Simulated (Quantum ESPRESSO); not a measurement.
# Bands by layer and vacuum level of monolayer T-MgBr2, strain +1 %, part 2 of 4

Wanted: the bands by layer, the work function or ionisation potential, and valence spectra of monolayer T-MgBr2, strain +1 %.

Quantum ESPRESSO 7.5; DFT, PBEsol, plane waves, ultrasoft GBRV pseudopotentials, scalar-relativistic.

So far, gap on the k-mesh (eV): step 2 (relaxation) 4.82.

**3. Self-consistent run**

The self-consistent run comes first.

The input, scf.in:

```
&control
  calculation = 'scf'
  prefix = 'pes'
  outdir = './tmp'
  pseudo_dir = './pp'
  tprnfor = .true.
/
&system
  ibrav = 0
  nat = 3
  ntyp = 2
  ecutwfc = 40.0
  ecutrho = 200.0
  occupations = 'smearing'
  nbnd = 20
  smearing = 'fd'
  degauss = 0.00147
/
&electrons
  conv_thr = 1.8e-08
  mixing_beta = 0.3
  electron_maxstep = 120
  mixing_mode = 'local-TF'
/
ATOMIC_SPECIES
Br 79.9040 br_pbesol_v1.4.uspp.F.UPF
Mg 24.3050 mg_pbesol_v1.4.uspp.F.UPF
CELL_PARAMETERS angstrom
 3.848099930 0.000000000 0.000000000
 -1.924049960 3.332550740 0.000000000
 0.000000000 0.000000000 18.129999570
ATOMIC_POSITIONS crystal
Br 0.333333330 0.666666670 0.581958300
Mg 0.000000000 0.000000000 0.500000000
Br 0.666666670 0.333333330 0.418041700
K_POINTS automatic
12 12 1 0 0 0
```

Launch:

```sh
OMP_NUM_THREADS=1 mpirun -n 4 pw.x -nk 4 -in scf.in > scf.out
```

Log:

```text
[banner, memory and clock lines left out]
Program PWSCF v.7.5 starts

          URL

     Message from routine setup:
     using ibrav=0 with symmetry is DISCOURAGED, use correct ibrav instead

     G-vector sticks info

     bravais-lattice index     =            0
     lattice parameter (alat)  =       7.2719  a.u.
     unit-cell volume          =    1568.9804 (a.u.)^3
     number of atoms/cell      =            3
     number of atomic types    =            2
     number of electrons       =        24.00
     number of Kohn-Sham states=           20
     kinetic-energy cutoff     =      40.0000  Ry
     charge density cutoff     =     200.0000  Ry
     scf convergence threshold =      1.8E-08
     mixing beta               =       0.3000
     number of iterations used =            8  local-TF  mixing
     Exchange-correlation= SLA  PW   PSX  PSC
                           (   1   4  10   8   0   0   0)

     celldm(1)=   7.271855  celldm(2)=   0.000000  celldm(3)=   0.000000
     celldm(4)=   0.000000  celldm(5)=   0.000000  celldm(6)=   0.000000

     crystal axes: (cart. coord. in units of alat)
               a(1) = (   1.000000   0.000000   0.000000 )
               a(2) = (  -0.500000   0.866025   0.000000 )
               a(3) = (   0.000000   0.000000   4.711416 )

     reciprocal axes: (cart. coord. in units 2 pi/alat)
               b(1) = (  1.000000  0.577351 -0.000000 )
               b(2) = (  0.000000  1.154701  0.000000 )
               b(3) = (  0.000000 -0.000000  0.212250 )

     PseudoPot. # 1 for Br read from file:
     ./pp/br_pbesol_v1.4.uspp.F.UPF
     Pseudo is Ultrasoft + core correction, Zval =  7.0
     Generated by new atomic code, or converted to UPF format
     Using radial grid of  879 points,  6 beta functions with:
                l(1) =   0
                l(2) =   0
                l(3) =   1
                l(4) =   1
                l(5) =   2
                l(6) =   2
     Q(r) pseudized with  8 coefficients,  rinner =    1.200   1.200   1.200
                                                       1.200   1.200

     PseudoPot. # 2 for Mg read from file:
     ./pp/mg_pbesol_v1.4.uspp.F.UPF
     Pseudo is Ultrasoft, Zval = 10.0
     Generated by new atomic code, or converted to UPF format
     Using radial grid of  821 points,  7 beta functions with:
                l(1) =   0
                l(2) =   0
                l(3) =   0
                l(4) =   1
                l(5) =   1
                l(6) =   2
                l(7) =   2
     Q(r) pseudized with  8 coefficients,  rinner =    1.200   1.200   1.200
                                                       1.200   1.200

     atomic species   valence    mass     pseudopotential
     Br                7.00    79.90400     Br( 1.00)
     Mg               10.00    24.30500     Mg( 1.00)

     12 Sym. Ops., with inversion, found

   Cartesian axes

     site n.     atom                  positions (alat units)
         1        Br     tau(   1) = (  -0.0000000   0.5773500   2.7418476  )
         2        Mg     tau(   2) = (   0.0000000   0.0000000   2.3557080  )
         3        Br     tau(   3) = (   0.5000000   0.2886750   1.9695684  )

     number of k points=    19  Fermi-Dirac smearing, width (Ry)=  0.0015
                       cart. coord. in units 2pi/alat
        k(    1) = (   0.0000000   0.0000000   0.0000000), wk =   0.0138889
        k(    2) = (   0.0000000   0.0962251   0.0000000), wk =   0.0833333
        k(    3) = (   0.0000000   0.1924502   0.0000000), wk =   0.0833333
        k(    4) = (   0.0000000   0.2886753   0.0000000), wk =   0.0833333
        k(    5) = (   0.0000000   0.3849004   0.0000000), wk =   0.0833333
        k(    6) = (   0.0000000   0.4811254   0.0000000), wk =   0.0833333
        k(    7) = (   0.0000000  -0.5773505   0.0000000), wk =   0.0416667
        k(    8) = (   0.0833333   0.1443376   0.0000000), wk =   0.0833333
        k(    9) = (   0.0833333   0.2405627   0.0000000), wk =   0.1666667
        k(   10) = (   0.0833333   0.3367878   0.0000000), wk =   0.1666667
        k(   11) = (   0.0833333   0.4330129   0.0000000), wk =   0.1666667
        k(   12) = (   0.0833333   0.5292380   0.0000000), wk =   0.1666667
        k(   13) = (   0.1666667   0.2886753   0.0000000), wk =   0.0833333
        k(   14) = (   0.1666667   0.3849004   0.0000000), wk =   0.1666667
        k(   15) = (   0.1666667   0.4811254   0.0000000), wk =   0.1666667
        k(   16) = (   0.1666667   0.5773505   0.0000000), wk =   0.0833333
        k(   17) = (   0.2500000   0.4330129   0.0000000), wk =   0.0833333
        k(   18) = (   0.2500000   0.5292380   0.0000000), wk =   0.1666667
        k(   19) = (   0.3333333   0.5773505   0.0000000), wk =   0.0277778

     Dense  grid:    74987 G-vectors     FFT dimensions: (  36,  36, 160)

     Smooth grid:    53699 G-vectors     FFT dimensions: (  30,  30, 144)

     Initial potential from superposition of free atoms

     starting charge      23.6997, renormalised to      24.0000

     negative rho (up, down):  4.459E-04 0.000E+00
     Starting wfcs are   13 randomized atomic wfcs +    7 random wfcs

     per-process dynamical memory:    63.0 Mb

     Self-consistent Calculation

     iteration #  1     ecut=    40.00 Ry     beta= 0.30
     Davidson diagonalization with overlap
     ethr =  1.00E-02,  avg # of iterations =  8.4

     Threshold (ethr) on eigenvalues was too large:
     Diagonalizing with lowered threshold

     Davidson diagonalization with overlap
     ethr =  3.11E-04,  avg # of iterations =  8.4

     negative rho (up, down):  2.806E-04 0.000E+00

     total energy              =    -206.49592637 Ry
     estimated scf accuracy    <       0.07346083 Ry

     iteration #  2     ecut=    40.00 Ry     beta= 0.30
     Davidson diagonalization with overlap
     ethr =  3.06E-04,  avg # of iterations =  1.1

     negative rho (up, down):  9.669E-05 0.000E+00

     total energy              =    -206.46485277 Ry
     estimated scf accuracy    <       0.05016150 Ry

     iteration #  3     ecut=    40.00 Ry     beta= 0.30
     Davidson diagonalization with overlap
     ethr =  2.09E-04,  avg # of iterations =  2.5

     negative rho (up, down):  3.426E-05 0.000E+00

     total energy              =    -206.47152738 Ry
     estimated scf accuracy    <       0.00349891 Ry

     iteration #  4     ecut=    40.00 Ry     beta= 0.30
     Davidson diagonalization with overlap
     ethr =  1.46E-05,  avg # of iterations = 12.9

     negative rho (up, down):  3.193E-05 0.000E+00

     total energy              =    -206.47227656 Ry
     estimated scf accuracy    <       0.00097221 Ry

     iteration #  5     ecut=    40.00 Ry     beta= 0.30
     Davidson diagonalization with overlap
     ethr =  4.05E-06,  avg # of iterations =  5.1

     negative rho (up, down):  1.394E-04 0.000E+00

     total energy              =    -206.47234632 Ry
     estimated scf accuracy    <       0.00024359 Ry

     iteration #  6     ecut=    40.00 Ry     beta= 0.30
     Davidson diagonalization with overlap
     ethr =  1.01E-06,  avg # of iterations =  6.6

     negative rho (up, down):  5.058E-04 0.000E+00

     total energy              =    -206.47233513 Ry
     estimated scf accuracy    <       0.00008935 Ry

     iteration #  7     ecut=    40.00 Ry     beta= 0.30
     Davidson diagonalization with overlap
     ethr =  3.72E-07,  avg # of iterations =  2.8

     negative rho (up, down):  6.718E-04 0.000E+00

     total energy              =    -206.47236244 Ry
     estimated scf accuracy    <       0.00001146 Ry

     iteration #  8     ecut=    40.00 Ry     beta= 0.30
     Davidson diagonalization with overlap
     ethr =  4.78E-08,  avg # of iterations =  4.7

     negative rho (up, down):  6.944E-04 0.000E+00

     total energy              =    -206.47236619 Ry
     estimated scf accuracy    <       0.00000676 Ry

     iteration #  9     ecut=    40.00 Ry     beta= 0.30
     Davidson diagonalization with overlap
     ethr =  2.82E-08,  avg # of iterations =  1.9

     negative rho (up, down):  2.423E-04 0.000E+00

     total energy              =    -206.47236111 Ry
     estimated scf accuracy    <       0.00000251 Ry

     iteration # 10     ecut=    40.00 Ry     beta= 0.30
     Davidson diagonalization with overlap
     ethr =  1.05E-08,  avg # of iterations =  3.6

     negative rho (up, down):  2.055E-04 0.000E+00

     total energy              =    -206.47236118 Ry
     estimated scf accuracy    <       0.00000060 Ry

     iteration # 11     ecut=    40.00 Ry     beta= 0.30
     Davidson diagonalization with overlap
     ethr =  2.48E-09,  avg # of iterations =  4.2

     negative rho (up, down):  1.571E-04 0.000E+00

     total energy              =    -206.47236118 Ry
     estimated scf accuracy    <       0.00000020 Ry

     iteration # 12     ecut=    40.00 Ry     beta= 0.30
     Davidson diagonalization with overlap
     ethr =  8.46E-10,  avg # of iterations =  3.4

     negative rho (up, down):  8.626E-05 0.000E+00

     total energy              =    -206.47236099 Ry
     estimated scf accuracy    <       0.00000017 Ry

     iteration # 13     ecut=    40.00 Ry     beta= 0.30
     Davidson diagonalization with overlap
     ethr =  7.05E-10,  avg # of iterations =  2.6

     negative rho (up, down):  7.798E-05 0.000E+00

     End of self-consistent calculation

          k = 0.0000 0.0000 0.0000 (  6747 PWs)   bands (ev):

   -77.8270 -44.7854 -44.7813 -44.7813 -17.6526 -17.1073  -6.8739  -4.4777
    -4.4041  -4.4041  -4.0593  -4.0593   0.7566   1.8771   3.0583   3.1529
     4.0974   4.8151   4.8151   5.1707

          k = 0.0000 0.0962 0.0000 (  6755 PWs)   bands (ev):

   -77.8270 -44.7854 -44.7815 -44.7814 -17.6204 -17.0905  -6.8448  -4.7622
    -4.4744  -4.3674  -4.2667  -4.0777   1.0380   2.1616   3.1376   3.2180
     4.0641   4.6973   4.9545   5.1268

          k = 0.0000 0.1925 0.0000 (  6707 PWs)   bands (ev):

   -77.8270 -44.7853 -44.7821 -44.7815 -17.5291 -17.0450  -6.7812  -5.3473
    -4.7632  -4.6434  -4.3331  -4.1426   1.6426   2.6848   3.3189   3.4214
     3.9772   4.7244   5.0073   5.2886

          k = 0.0000 0.2887 0.0000 (  6705 PWs)   bands (ev):

   -77.8270 -44.7852 -44.7828 -44.7817 -17.3951 -16.9856  -6.7785  -5.9846
    -5.1897  -4.8424  -4.3546  -4.2452   2.0315   2.6744   3.5388   3.8637
     4.3678   4.7281   5.2985   5.5766

          k = 0.0000 0.3849 0.0000 (  6685 PWs)   bands (ev):

   -77.8270 -44.7850 -44.7835 -44.7819 -17.2451 -16.9336  -6.9881  -6.4520
    -5.3504  -5.0185  -4.4196  -4.3528   1.7945   2.7035   3.6128   4.2895
     4.6659   5.2488   5.5484   5.6382

          k = 0.0000 0.4811 0.0000 (  6698 PWs)   bands (ev):

   -77.8269 -44.7850 -44.7841 -44.7820 -17.1153 -16.9096  -7.2788  -6.7185
    -5.2735  -5.1369  -4.5246  -4.4319   1.5000   2.7052   3.4198   4.6333
     5.1785   5.6066   5.8311   6.1133

          k = 0.0000-0.5774 0.0000 (  6708 PWs)   bands (ev):

   -77.8269 -44.7849 -44.7843 -44.7821 -17.0571 -16.9102  -7.3984  -6.8120
    -5.1954  -5.1785  -4.5916  -4.4608   1.3888   2.7090   3.3030   4.6769
     5.5851   5.9679   6.1268   6.4314

          k = 0.0833 0.1443 0.0000 (  6735 PWs)   bands (ev):

   -77.8270 -44.7853 -44.7819 -44.7815 -17.5586 -17.0593  -6.7977  -5.1317
    -4.7972  -4.4265  -4.3322  -4.1696   1.4858   2.6257   3.2522   3.3449
     3.9261   4.7416   4.9080   5.3083

          k = 0.0833 0.2406 0.0000 (  6704 PWs)   bands (ev):

[...]
4.0563   4.7188   5.0407   5.4679

          k = 0.0833 0.3368 0.0000 (  6699 PWs)   bands (ev):

[...]
4.5376   4.9209   5.3597   5.4441

          k = 0.0833 0.4330 0.0000 (  6694 PWs)   bands (ev):

[...]
4.9316   5.3923   5.6900   5.7920

          k = 0.0833 0.5292 0.0000 (  6711 PWs)   bands (ev):

[...]
5.2441   5.6956   6.2872   6.5485

          k = 0.1667 0.2887 0.0000 (  6707 PWs)   bands (ev):

[...]
4.3652   4.8111   5.0794   5.6113

          k = 0.1667 0.3849 0.0000 (  6712 PWs)   bands (ev):

[...]
4.8893   5.1280   5.3648   5.5901

          k = 0.1667 0.4811 0.0000 (  6698 PWs)   bands (ev):

[...]
5.2400   5.4485   6.0760   6.2099

          k = 0.1667 0.5774 0.0000 (  6720 PWs)   bands (ev):

   -77.8269 -44.7849 -44.7840 -44.7825 -17.0151 -16.9036  -7.2362  -6.6628
    -5.7934  -5.3304  -4.7215  -4.5230   2.0337   3.5224   3.8291   4.7258
     4.9997   6.1602   6.2661   6.6654

          k = 0.2500 0.4330 0.0000 (  6681 PWs)   bands (ev):

   -77.8269 -44.7849 -44.7837 -44.7826 -17.0739 -16.8956  -7.0350  -6.4894
    -5.9933  -5.2957  -4.8857  -4.4149   2.4074   3.7252   4.1687   4.8491
     5.1724   5.5270   5.5275   6.0058

          k = 0.2500 0.5292 0.0000 (  6682 PWs)   bands (ev):

   -77.8269 -44.7849 -44.7838 -44.7829 -16.9885 -16.9020  -7.0628  -6.5107
    -6.1864  -5.5581  -4.7627  -4.5211   2.3524   3.9622   4.2028   4.8846
     5.4892   5.8400   6.1241   6.5030

          k = 0.3333 0.5774 0.0000 (  6693 PWs)   bands (ev):

   -77.8269 -44.7849 -44.7834 -44.7834 -16.9307 -16.9307  -6.9580  -6.4184
    -6.4184  -5.7549  -4.6371  -4.6371   2.4149   4.1663   4.1663   5.3958
     5.9004   5.9004   5.9654   6.4860

     the Fermi energy is    -1.0933 ev

!    total energy              =    -206.47236101 Ry
     estimated scf accuracy    <          3.1E-09 Ry
     smearing contrib. (-TS)   =       0.00000000 Ry
     internal energy E=F+TS    =    -206.47236101 Ry

     The total energy is F=E-TS. E is the sum of the following terms:
     one-electron contribution =    -632.99580953 Ry
     hartree contribution      =     314.57472213 Ry
     xc contribution           =     -56.05801094 Ry
     ewald contribution        =     168.00673733 Ry

     convergence has been achieved in  13 iterations

     negative rho (up, down):  7.798E-05 0.000E+00

     Forces acting on atoms (cartesian axes, Ry/au):

     atom    1 type  1   force =     0.00000000    0.00000000    0.00145737
     atom    2 type  2   force =     0.00000000   -0.00000000    0.00000000
     atom    3 type  1   force =     0.00000000    0.00000000   -0.00145737

     Total force =     0.002061     Total SCF correction =     0.000137

     XML data file, charge density, pseudopotentials, collected wavefunctions

                                        0.00s GPU  (     411 calls)
```

The job ended after 42 s (4 MPI ranks of Intel Xeon at 2.70GHz, shared host).

Numbers from this step:

```yaml
free_energy: -2809.1996 eV
fermi_energy: -1.093 eV
```

**4. Planar potential and vacuum level**

pp.x writes the bare plus Hartree potential and average.x takes its planar mean, whose flat part in the vacuum is the vacuum level.

The input, pp.in:

```
&inputpp
  prefix = 'pes'
  outdir = './tmp'
  filplot = 'v.dat'
  plot_num = 11
/
```

The input, average.in:

```
1
v.dat
1.0
400
3
3.779
```

Launch:

```sh
OMP_NUM_THREADS=1 pp.x -in pp.in > pp.out
OMP_NUM_THREADS=1 average.x < average.in > average.out
```

Log:

```text
[banner, memory and clock lines left out]
Program POST-PROC v.7.5 starts

          URL

     ./tmp/pes.save/

     IMPORTANT: XC functional enforced from input :
     Exchange-correlation= PBESOL
                           (   1   4  10   8   0   0   0)
     Any further DFT definition will be discarded
     Please, verify this is what you really want

     G-vector sticks info

     negative rho (up, down):  7.798E-05 0.000E+00

     Calling punch_plot, plot_num =  11
     Writing data to file  v.dat
     Message from routine chdens:
     namelist plot not found or invalid, exiting
```

Run time: 4.3 s. Hardware: 1 MPI rank.

This step gave:

| Item | Value |
| --- | --- |
| ionisation potential, upper face | 7.412 eV |
| upper vacuum level less the lowest empty level (Kohn–Sham affinity) | 2.596 eV |
| ionisation potential, lower face | 7.412 eV |

From the valence-band maximum. The planar mean, electrostatic potential by z:

z (Å), planar mean, electrostatic potential (eV) and a bar from the least value:
```
      0.0       7.41 ###########################
      0.5       7.41 ###########################
      1.0       7.41 ###########################
      1.5       7.41 ###########################
      2.0       7.41 ###########################
      2.5       7.41 ###########################
      3.0       7.41 ###########################
      3.5       7.41 ###########################
      4.0       7.41 ###########################
      4.5       7.41 ###########################
      5.0       7.40 ###########################
      5.5       7.36 ###########################
      6.0       7.13 ##########################
      6.5       6.00 ########################
      7.0       1.69 ##############
      7.5       8.87 ##############################
      8.0       0.91 ############
      8.5      -0.75 ########
      9.0      -4.44 
      9.5      -1.60 ######
     10.0      -1.02 ########
     10.5       8.83 ##############################
     11.0       2.40 ###############
     11.5       5.27 ######################
     12.0       6.99 ##########################
     12.5       7.33 ###########################
     13.0       7.40 ###########################
     13.5       7.41 ###########################
     14.0       7.41 ###########################
     14.5       7.41 ###########################
     15.0       7.41 ###########################
     15.5       7.41 ###########################
     16.0       7.41 ###########################
     16.5       7.41 ###########################
     17.0       7.41 ###########################
     17.5       7.41 ###########################
     18.0       7.41 ###########################
```

(Continued in part 3 of 4.)

[Logs are printed without paths, hosts, clocks, repeated set-up lines and the standing remarks that a program may print on its own settings, such as how far it seeks lower states.]

[Hosts, paths, dates, database ids (printed as entryN), source tags and the programs' standing remarks are cut or masked in the printed files.]

[Maps of the electrostatic potential energy from the unnamed code leave out the sawtooth potential of an applied field or a dipole correction, so their vacuum need not be flat; work functions include it.]
